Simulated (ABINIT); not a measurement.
An input for ABINIT 10.8.3 (CsSnBr3 (Pm-3m)):

```
acell 3*1.0 Angstrom
rprim 
  5.784800000000 0.000000000000 0.000000000000
  0.000000000000 5.784800000000 0.000000000000
  0.000000000000 0.000000000000 5.784800000000
ntypat 3
znucl 55 50 35
natom 5
typat 1 2 3 3 3
xred 
  0.000000000000 0.000000000000 0.000000000000
  0.500000000000 0.500000000000 0.500000000000
  0.500000000000 0.000000000000 0.500000000000
  0.500000000000 0.500000000000 0.000000000000
  0.000000000000 0.500000000000 0.500000000000
pp_dirpath "pseudos"
pseudos "Cs.upf, Sn.upf, Br.upf"
ecut 32
ngkpt 2 2 2
nshiftk 1
shiftk 0 0 0
kptopt 1
chksymbreak 0
istwfk *1
occopt 1
irdwfk 1
optdriver 4
nband 384
gwcalctyp 10
ecutsigx 32
symsigma 1
nkptgw 4
kptgw 
  0.0000000000 0.0000000000 0.0000000000
  0.5000000000 0.0000000000 0.0000000000
  0.5000000000 0.5000000000 0.0000000000
  0.5000000000 0.5000000000 0.5000000000
bdgw 
  10 52
  10 52
  10 52
  10 52
ecuteps 4.8
irdscr 1
ppmodel 1
irdqps 1
indata_prefix "in"
outdata_prefix "out"
tmpdata_prefix "tmp"
```

```sh
OMP_NUM_THREADS=1 mpirun -n 8 abinit run.abi > log
```

How long will it take on 8 MPI ranks of Arm Neoverse V2, shared host, and how much memory?

It took 13 min; on shared hardware allow 6.4 min to 26 min. Peak host memory was 8.7 GiB.

[Paths, hosts, dates, memory and timing lines, banners, echoed tables and standing remarks are left out of the program output.]

[Logs are printed without paths, hosts, clocks, repeated set-up lines and the standing remarks that a program may print on its own settings, such as how far it seeks lower states.]

[Runs of the session that timed out or met a known fault of the program may be left out.]

[Hosts, paths, dates, database ids (printed as entryN), source tags and the programs' standing remarks are cut or masked in the printed files.]

[G0W0 gaps are taken among the corrected bands and points alone; a level outside them can change the order at an edge.]

[Where the unnamed code stands beside ABINIT at settings called matched, ABINIT's density can come from a denser mesh and the files from another edition; pairs whose starting gaps differed by over 0.03 eV were left out, so agreement reads better than it is.]
